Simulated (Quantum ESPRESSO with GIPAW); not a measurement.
# Polymorphs of Li2O and their 7Li parameters

All values are calculated: GIPAW with PBEsol, plane-wave PAW files from pslibrary 1.0.0 recipes, without spin-orbit coupling (Quantum ESPRESSO with GIPAW, a patched development version). Reference lines, from the same functional and files: 7Li: δ = (87.45 − σ), zero at aqueous Li+, fitted to 8 measured values, from Li2CO3, Li2O, Li2S, Li2Si2O5, LiBr, LiCl, LiF and LiPF6, with a scatter of 0.96 ppm r.m.s., with σ taken with the shape term of a sphere. Kinds of site that fitted badly were split off after the misses were seen, so the scatter is that of the points kept. Spans are on the shift scale, from tensors without the shape term.

Some cells are computed entries of the Materials Project and may be hypothetical forms.

3 structures of Li2O from crystal databases, some of which may be hypothetical or stable only far from ambient conditions:

| form | space group | atoms in the primitive cell | its edges (Å) | geometry | Li sites |
| --- | --- | --- | --- | --- | --- |
| A | Fm-3m | 3 | 3.26, 3.26, 3.26 | as given | LiO4 (2 atoms) |
| B | R-3m | 3 | 3.38, 3.38, 3.38 | atoms relaxed | LiO4 (2 atoms) |
| C | Pnma | 12 | 5.04, 3.08, 5.82 | atoms relaxed | LiO4 (4 atoms); LiO5 (4 atoms) |

One of them gives these 7Li lines:

| δ_iso (ppm) | relative area | span (ppm) |
| --- | --- | --- |
| 4.01 | 1 | 0.00 |

**Question.** Which form is it?

Form A (Fm-3m). The calculated lines of all forms:

| form | δ_iso (ppm) | relative area | span (ppm) |
| --- | --- | --- | --- |
| A | 4.01 | 1 | 0.00 |
| B | 2.89 | 1 | 3.57 |
| C | 4.57 | 1 | 2.25 |
| C | 3.42 | 1 | 4.87 |

What tells it apart: from B, the span (0 against 4 ppm); from C, the span (0 against 4 ppm).

Measured cost of this study's runs, whether or not they are used above (PBEsol, Li2O, cutoff 55 Ry), on shared hosts:

| program | run | atoms | k-mesh | hardware | wall time |
| --- | --- | --- | --- | --- | --- |
| Quantum ESPRESSO's pw.x | SCF | 12 | 4×6×4 | 4 MPI ranks of Intel Xeon 6975P-C (Granite Rapids) | 43 s |
| Quantum ESPRESSO's gipaw.x | NMR shieldings | 12 | 4×6×4 | 4 MPI ranks of Intel Xeon 6975P-C (Granite Rapids) | 6.2 min |
| Quantum ESPRESSO's pw.x | SCF | 3 | 6×6×6 | 4 MPI ranks of Arm Neoverse V1 | 9.2 s |
| Quantum ESPRESSO's gipaw.x | NMR shieldings | 3 | 6×6×6 | 4 MPI ranks of Arm Neoverse V1 | 33 s |
| Quantum ESPRESSO's pw.x | SCF | 3 | 7×7×7 | 4 MPI ranks of Arm Neoverse V1 | 7.4 s |
| Quantum ESPRESSO's gipaw.x | NMR shieldings | 3 | 7×7×7 | 4 MPI ranks of Arm Neoverse V1 | 25 s |

Each time is that of one step. Some steps read the files of earlier runs, which need not all be listed here.

[Hosts, paths, dates, database ids (printed as entryN), source tags and the programs' standing remarks are cut or masked in the printed files.]

[This study's Quantum ESPRESSO runs used a patched development version (8.0dev).]
